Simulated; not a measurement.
**As2Pt (Sperrylite): optical spectrum from first principles**

What colour and refractive index does As2Pt (Sperrylite) have at this level of theory?

Main program and level: unnamed code; DFT, PBE, plane-wave PAW, default files, scalar-relativistic, independent-particle optical response without local fields.

### 1. The structure

It takes space group Pa-3 (No. 205, cubic). Conventional cell: a = 5.966 Å, b = 5.966 Å, c = 5.966 Å, α = 90.00°, β = 90.00°, γ = 90.00°. Pt has 6 As at 2.49 Å nearest. Nearest to As lie 1 As at 2.42 Å and 3 Pt at 2.49 Å. Farther neighbours are not listed.

### 2. Ground state and bands

The self-consistent density comes first; it also tells whether there is a gap, which decides the occupations and the need for a Drude term.

This step: DFT, PBE, plane-wave PAW, default files, scalar-relativistic, ground state.

input.yaml

```yaml
crystal:
  lattice:
    - [5.9665, 0.0, 0.0]
    - [0.0, 5.9665, 0.0]
    - [0.0, 0.0, 5.9665]
  atoms:
    - { symbol: Pt, position: [0.0, 0.5, 0.5] }
    - { symbol: Pt, position: [0.5, 0.5, 0.0] }
    - { symbol: Pt, position: [0.5, 0.0, 0.5] }
    - { symbol: Pt, position: [0.0, 0.0, 0.0] }
    - { symbol: As, position: [0.383, 0.117, 0.883] }
    - { symbol: As, position: [0.117, 0.883, 0.383] }
    - { symbol: As, position: [0.883, 0.383, 0.117] }
    - { symbol: As, position: [0.617, 0.617, 0.617] }
    - { symbol: As, position: [0.617, 0.883, 0.117] }
    - { symbol: As, position: [0.883, 0.117, 0.617] }
    - { symbol: As, position: [0.117, 0.617, 0.883] }
    - { symbol: As, position: [0.383, 0.383, 0.383] }
kpoints:
  mp_grid: { grid: [4, 4, 4] }
  band_path:
    path:
      - [[0.0, 0.0, 0.0], [0.0, 0.5, 0.0], [0.5, 0.5, 0.0], [0.0, 0.0, 0.0], [0.5, 0.5, 0.5], [0.0, 0.5, 0.0]]
      - [[0.5, 0.5, 0.0], [0.5, 0.5, 0.5]]
    npoints: 6
scf:
  occupations: { method: fermi_dirac, width: 0.05 }
  n_extra_bands: 16
hamiltonian:
  xc: pbe
  pseudopotentials: { kind: paw }
output:
  forces: true
  stress: true
  populations: true
  write_bands: true
  write_density: true
  write_potential: true
  elf: true
  volumetric_format: npy
```

Command:

```sh
> dft run input.yaml --threads 8 --pin off --max-ram 16384MiB --backend cpu --events-out ev --progress --plain --runs-dir out
```

Then come: spectrum. Settings of the main run: response mesh 4×4×4, line width 0.1 eV, cutoff 420 eV, fixed occupations.

**Question.** What will these runs give for the least direct gap on the path; absorption onset, first axis; and main peak of Im epsilon, first axis?

Light drives vertical transitions, so the absorption sets in only above the least direct gap, 1.05 eV, apart from the broadening. At this level (PBE, independent particles) As2Pt has ε∞ = 26.1 and n = 5.56 at 1550 nm; absorption sets in near 1.0 eV, and Im ε peaks at 3.1 eV. The gap is indirect (0.31 eV), so absorption without phonons can begin only at the direct gap of 1.05 eV.

* gap on the path: 0.315 eV
* least direct gap on the path: 1.05 eV
* electronic dielectric constant ε∞, mean over x, y and z (by symmetry where fewer were run) (independent particles): 26.1
* absorption onset, first axis (α over 10⁴ cm⁻¹, or the direct gap if that lies higher): 1.05 eV
* main peak of Im epsilon, first axis: 3.10 eV
* photocurrent from vertical transitions in a film 500 nm thick on a perfect mirror (two passes), AM1.5G, no front reflection, all carriers collected: 45.8 mA/cm²

Lines 0.1 eV wide carry a tail of absorption under the direct gap, past the threshold already at 0.97 eV. Absorption passes 10⁴ cm⁻¹ from the direct gap on, 1.05 eV, in the infrared, so it absorbs across the visible. Distinct maxima of Im ε, read by a parabola through the highest points, lie at 1.30 eV (18), 1.79 eV (27), 2.32 eV (29) and 3.10 eV (31). The f-sum over the summed bands holds 81.0 of the cell's 192 electrons outside the frozen cores, 120 of which lie in bands more than 12 eV below the Fermi level, whose transitions come at higher energies. Up to 12 eV the strength has a mean oscillator energy of 3.7 eV, close to the main peak. In reflection the computed colour is light grey: x = 0.310, y = 0.327, luminous reflectivity 54 %. Excitons and phonon-assisted transitions are missing, and so are local fields; PBE gaps are as a rule too small, which pulls the onset down and ε∞ up. In the base run ε includes the program's bounded estimate of what the bands above those summed add. Spin-orbit coupling is left out although heavy atoms are present.

Measured cost of the runs behind these results (PBE, As2Pt, 12 atoms, k-mesh 4×4×4, cutoff 420 eV), all on 8 threads of Arm Neoverse V1, shared host:

| run | dense mesh | wall time |
| --- | --- | --- |
| SCF and bands | – | 7.8 s |
| SCF and optical response | 4×4×4 | 85 s |

[Logs are printed without paths, hosts, clocks, repeated set-up lines and the standing remarks that a program may print on its own settings, such as how far it seeks lower states.]

[Hosts, paths, dates, database ids (printed as entryN), source tags and the programs' standing remarks are cut or masked in the printed files.]
